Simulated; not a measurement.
# Charge state 0 of V_Br (site 1) in BaBr2 (Pnma), part 2 of 2

Aim: the structure, spin and electronic states of V_Br (site 1) in BaBr2 (Pnma) with charge 0. The model is a cell of 72 host atoms with 1 Br taken out.

Plane-wave PAW DFT, PBEsol; relaxation and single points of a defect supercell.

So far: The starting structure; Geometry, PBEsol.

## 3. Levels and charges at this geometry

Level of this step: plane-wave PAW DFT, PBEsol; single point of a neutral defect supercell on the structure relaxed with PBEsol; PAW set soft_1.

Defect states can disperse in a cell of this size, so the energy is taken again at a 2×2×2 shifted mesh, on the relaxed structure. This run also reports how far each state near the gap is spread, and the spin density at the nuclei.

The sampling is now a 2×2×2 shifted mesh.

The input, q0_M1.point/input.yaml:

```yaml
crystal:
  checkpoint: "../q0_M1.relax.run"
  host: checkpoint
basis:
  ecutwfc: 420
  xc_grid: 2
hamiltonian:
  xc: pbesol
  pseudopotentials: { kind: paw, paw: { folder: soft_1 }, xc_functional: pbe }
kpoints:
  mp_grid: { grid: [2, 2, 2], shift: [0.5, 0.5, 0.5] }
magnetization:
  spin_polarized: true
  initial_magnetization: 1
  spin_locking: { lock_magnetization: hard }
scf:
  occupations: { method: fermi_dirac, width: 0.01 }
  max_iter: 60
output:
  forces: true
  eigenvalues: true
  charged_corrections:
    epsilon: [3.83, 3.85, 3.88]
    static_epsilon: [11.3, 10.17, 11.19]
    defect_position: [0.571488, 0.416667, 0.570229]
  eigenstates: { localisation: true }
  populations: true
  efg: {}
checkpoint:
  read: "../q0_M1.relax.run"
  write: "../q0_M1.point.run"
  compress: false
  write_wavefunctions: false
  write_every: 100000
```

Launch:

```
$ dft run input.yaml --threads 8 --pin off --max-ram 15073MiB --backend cpu --events-out ev --progress --plain --runs-dir out
```

Numbers of over 12 decimals in the logs are rounded to 6 here.

The log of the run:

```text
[...]
crystal.checkpoint: the structure is that of <dir>, a `relax` run, at its step 4: its result, under pbesol at a charge of 0 e; 71 atoms read, 0 with a starting moment; crystal.structure_sha256 for this input is
Ba: output.efg is read without spin–orbit coupling, which moves field gradients at and beside such atoms by some per cent and up to a factor of two; PAW files take it under magnetization.noncollinear and magnetization.spin_orbit
[...]
Crystal: 71 atoms, lattice volume = 2357.899 Å³
Basis set: ecut = 420 eV, 46151 PW (Γ), exchange–correlation on 240×200×144 points (8 copies of the dense FFT grid, shifted against one another)
Bands: 356, of which v1, the nominal top of the filled ones, is band 285 counted from 1 (284 counted from 0)
Symmetry: 1 space group operations
[...]
k-points: 4 of 8 (time reversal used)
[...]
Stability of the state it starts from, as read at its close in the collinear treatment: not read negative (Ritz values of 1 − χ₀K, real part plus size of imaginary part, from 1.0 to 2.1, by its mixing steps under no symmetry); [...]
Starting moments: Σ|m| = 1 μB on 71 of 71 sites; this step starts from the density that it was given
[...]
iter 1 solved again at ethr=5.84e-7 eV; its pass at ethr=3.10e-3 eV (dr2=3.32e-3 eV) is discarded
SCF iter   1: F=—  HF=-269479.322884 eV  |F-HF|=—  |Δ(HF+E_count)|=         —  Δρ=8.88e-6 (↑8.88e-6 ↓3.91e-6)  dr2=6.26e-6  dr2_m=4.12e-7  M=1.000 μB ∫|m|=1.029 μB  β_m=0.30  ethr=5.84e-7  ⟨swp⟩=11.1  Hψ=23445  notcnv=0  defer=2
eigensolver tolerance schedule: the retry pair's looser diagonalisation over-reported the residual by 529.48 of it (diagonalisation noise at 0.11 of the residual, at the tolerance the schedule requests for it); [...]
[...]
SCF iter   2: F=—  HF=-269479.322141 eV  |F-HF|=—  |Δ(HF+E_count)|=   7.43e-4  Δρ=6.57e-6 (↑6.57e-6 ↓2.74e-6)  dr2=3.24e-6  dr2_m=2.28e-7  M=1.000 μB ∫|m|=1.028 μB  β_m=0.65  ethr=1.10e-9  ⟨swp⟩=3.0  Hψ=5772  notcnv=0  defer=2
[...]
SCF iter   4: F=-269479.322141 eV  HF=-269479.322141 eV  |F-HF|=9.90e-10  |Δ(HF+E_count)|=   3.73e-9  Δρ=5.58e-7 (↑5.32e-7 ↓5.58e-7)  dr2=1.71e-8  dr2_m=2.68e-10  M=1.000 μB ∫|m|=1.028 μB  ethr=1.76e-11  ⟨swp⟩=8.8  Hψ=11461  notcnv=0
SCF 1 converged in 4 iterations: F = -269479.322141 eV  dr2 = 1.71e-8
[...]
SCF converged after 4 iterations
Magnetization: 1.0000 μB (285.0000 up, 284.0000 down)
Absolute magnetization: 1.0318 μB (∫|ρ↑−ρ↓|, with the PAW one-centre terms)
[...]
Per-site moments (μB) at R_I (Å): [(0.000171798, 1.314495), (0.00175184, 1.315269), (0.000803565, 1.315097), [... 68 left out ...]
Free energy (F): -269479.322141 eV
[...]
Internal energy: -269479.322141 eV  (E = F + TS)
E sigma→0 (E₀):  -269479.322141 eV
Fermi energy:    8.208319 (↑ 8.271555, ↓ 6.427590) eV
[...]
--- Forces (eV/Å), atoms counted from 1 ---
  atom   1  Ba    -0.00396555    -0.00279354     0.00001566
  atom   2  Ba     0.00484178     0.00195766    -0.00532035
  [... 3 atoms left out ...]
  atom   6  Br     0.00102459    -0.00140169     0.00159655
  [... 4 atoms left out ...]
  atom  11  Br    -0.00026471     0.00356103    -0.00028181
  [... 3 atoms left out ...]
  atom  15  Ba    -0.00852982     0.00165764    -0.00349692
  [... 2 atoms left out ...]
  atom  18  Br     0.00138820     0.00010707    -0.00008183
  [... 4 atoms left out ...]
  atom  23  Br    -0.00135205    -0.00415477    -0.00065140
  [... 16 atoms left out ...]
  atom  40  Ba     0.00530964    -0.01010190     0.00700681
  [... 3 atoms left out ...]
  atom  44  Br    -0.00058503     0.00579995    -0.00187421
  [... 4 atoms left out ...]
  atom  49  Ba     0.00326614     0.00171891    -0.00549655
  [... 2 atoms left out ...]
  atom  52  Ba     0.01075558     0.01156048     0.00626832
  [... 3 atoms left out ...]
  atom  56  Br    -0.00422075    -0.00717286    -0.00300444
  [... 15 atoms left out ...]
  max |Σ_I F_I| component: 2.88e-5 eV/Å
--- PAW observables at the nuclei: V_zz in 10²¹ V/m², potentials from the cell's mean, atoms counted from 1 ---
  [... 10 lines on atoms farther from the defect left out ...]
  atom   6  Br V_zz =    -4.101365   η = 0.6588   by run symmetry: allowed
            electrostatic potential = -4908.665903 V   contact ρ = 300928.396949 e/Å³   contact ρ_s (e/Å³): all electrons +0.185421, valence +0.186575
  [... 8 lines on atoms farther from the defect left out ...]
  atom  11  Br V_zz =    +4.002477   η = 0.9173   by run symmetry: allowed
[...]
atom  15  Ba V_zz =    +6.213789   η = 0.5654   by run symmetry: allowed
[...]
atom  18  Br V_zz =    -4.099245   η = 0.6589   by run symmetry: allowed
[...]
atom  23  Br V_zz =    +3.994809   η = 0.9189   by run symmetry: allowed
[...]
atom  40  Ba V_zz =    -4.588155   η = 0.5670   by run symmetry: allowed
[...]
atom  44  Br V_zz =    -4.420153   η = 0.7209   by run symmetry: allowed
[...]
atom  49  Ba V_zz =    +3.582240   η = 0.1290   by run symmetry: allowed
[...]
atom  52  Ba V_zz =    -4.588608   η = 0.5728   by run symmetry: allowed
[...]
atom  56  Br V_zz =    -4.405442   η = 0.7328   by run symmetry: allowed
[...]
--- Band table (eV; the first three rows and the last of 8) ---
[...]
[... further k-points left out ...]
--- Löwdin populations: 71 sites ---
  site symbol       q [e]    m [muB]
     0     Ba      8.3859     0.0002
     1     Ba      8.3851     0.0006
  [... 3 atoms left out ...]
     5     Br      7.6821     0.0042
  [... 4 atoms left out ...]
    10     Br      7.6763     0.0039
  [... 3 atoms left out ...]
    14     Ba      8.4257     0.0682
  [... 2 atoms left out ...]
    17     Br      7.6822     0.0041
  [... 4 atoms left out ...]
    22     Br      7.6764     0.0039
  [... 16 atoms left out ...]
    39     Ba      8.4361     0.0850
  [... 3 atoms left out ...]
    43     Br      7.6820     0.0040
  [... 4 atoms left out ...]
    48     Ba      8.4355     0.0781
  [... 2 atoms left out ...]
    51     Ba      8.4363     0.0854
  [... 3 atoms left out ...]
    55     Br      7.6820     0.0040
  [... 15 atoms left out ...]
  spilling = 0.011603 (of n_electrons = 569.000000)
```

Run time: 9.4 min. Hardware: 8 threads of Arm Neoverse N1, shared host; peak memory 9.7 GiB.

Under PBEsol at a 2×2×2 shifted mesh the largest force component on this structure is 0.01 eV/Å.

States next to the filling edge at the first k-point, on the run's own zero (eigenstates.tsv). The participation number counts the atoms that a state is spread over, of 71; bands count from 0.

```tsv
spin	band	energy (eV)	occupation	participation	largest share on	share
down	278	4.166	1.00	43.0	Br45	0.05
down	279	4.185	1.00	35.4	Br20	0.06
down	280	4.195	1.00	34.7	Br45	0.08
down	281	4.220	1.00	44.0	Br53	0.05
down	282	4.253	1.00	38.0	Br45	0.06
down	283	4.271	1.00	38.9	Br10	0.04
down	284	8.581	0.00	19.4	Ba15	0.11
down	285	8.784	0.00	46.8	Ba49	0.05
down	286	8.998	0.00	53.7	Ba40	0.04
down	287	9.085	0.00	56.1	Ba13	0.03
down	288	9.109	0.00	52.8	Ba28	0.04
up	279	4.184	1.00	35.2	Br20	0.06
up	280	4.194	1.00	34.9	Br45	0.08
up	281	4.219	1.00	44.1	Br53	0.04
up	282	4.252	1.00	38.1	Br45	0.06
up	283	4.271	1.00	38.8	Br10	0.04
up	284	7.834	1.00	8.7	Ba52	0.17
up	285	8.713	0.00	58.5	Ba28	0.03
up	286	8.938	0.00	49.7	Ba40	0.05
up	287	9.064	0.00	53.6	Ba52	0.03
up	288	9.082	0.00	54.7	Ba28	0.04
up	289	9.132	0.00	55.7	Ba49	0.03
```

Under PBEsol at the first k-point of a 2×2×2 shifted mesh, the highest filled state is spin up, spread over 9 of 71 atoms, and the lowest empty one, 0.75 eV above it, is spin down, spread over 19 of 71 atoms.

Löwdin populations of the atoms near the centre, and their excess over far atoms of the same element, which can also hold differences between inequivalent host sites (the log counts sites from 0):

```tsv
atom	distance from the centre (Å)	electrons	excess
Ba49	3.05	8.436	0.050
Ba40	3.09	8.436	0.050
Ba52	3.09	8.436	0.051
Ba15	3.21	8.426	0.040
Br11	3.56	7.676	-0.003
Br23	3.57	7.676	-0.003
Br44	3.64	7.682	0.003
Br56	3.64	7.682	0.003
```

The largest moments in the atoms' spheres: Ba52 0.04, Ba40 0.04, Ba49 0.04, Ba15 0.04, Br11 0.00, Br23 0.00 μB.

Isotropic hyperfine couplings from the contact spin densities (Fermi contact term with core polarisation, no dipolar part), the largest:

```tsv
atom	isotope	distance from the centre (Å)	contact spin density (e/Å³)	A (MHz)
Ba52	137Ba	3.09	1.55	114.8
Ba40	137Ba	3.09	1.54	114.0
Ba49	137Ba	3.05	1.43	105.8
Ba15	137Ba	3.21	1.03	76.5
Br6	79Br	3.73	0.185	30.9
Br18	79Br	3.73	0.185	30.8
Br44	79Br	3.64	0.181	30.2
Br56	79Br	3.64	0.181	30.2
Br55	79Br	3.92	0.130	21.7
Br53	79Br	4.05	0.0985	16.4
```

From the caveats of place-levels on the PBEsol run of this state at a 2×2×2 shifted mesh, each cut to its opening words:

- charge 0 (1 μB): flagged: stability check not made

## 4. What came out

- charge: 0
- total moment: 1.00 μB, locked in the input
- energy gained in the first finished relaxation of this state as set up: 0.33 eV, from the randomly displaced start
- largest displacement from the ideal sites: 0.16 Å
- atoms nearest to the centre: Ba 3.05, Ba 3.09, Ba 3.09, Ba 3.21, Br 3.56, Br 3.57 Å
- highest filled state at the first k-point: spin up, spread over 9 of 71 atoms
- lowest empty state at the first k-point: 0.75 eV above it, spin down, spread over 19 of 71 atoms
- largest contact hyperfine coupling: 115 MHz (137Ba, Ba52)

What this shows: At charge 0 the cell relaxes by 0.33 eV from its start (a figure that depends in part on that start) in its first finished relaxation; after the last one (PBEsol) atoms stand up to 0.16 Å from the ideal sites; at the first k-point the highest filled state is spread over 9 of 71 atoms and the lowest empty one lies 0.75 eV above it. place-levels (PBEsol) holds charge 0 at 1 μB, and puts (+1/0) at 3.65 eV and (0/−1) at 4.25 eV (with band filling) above the valence top, with a gap of 4.12 eV. The energy fell by 0.331 eV from the randomly displaced start; against the sites as typed, Ba49 ends farthest off, by 0.16 Å, once the mean shift is taken out. What this leaves open: PBEsol makes the gap too small and tends to spread out bound carriers; spin–orbit coupling, which can matter with heavy atoms, is left out.

[Logs are printed without paths, hosts, clocks, repeated set-up lines and the standing remarks that a program may print on its own settings, such as how far it seeks lower states.]

[Hosts, paths, dates, database ids (printed as entryN), source tags and the programs' standing remarks are cut or masked in the printed files.]

[A defect's name tells the site on which it was built; relaxed atoms can leave that site.]

[For some hosts the program warned that the k-mesh of the response run may be too coarse for force constants and the static dielectric constant; such warnings are not shown here.]
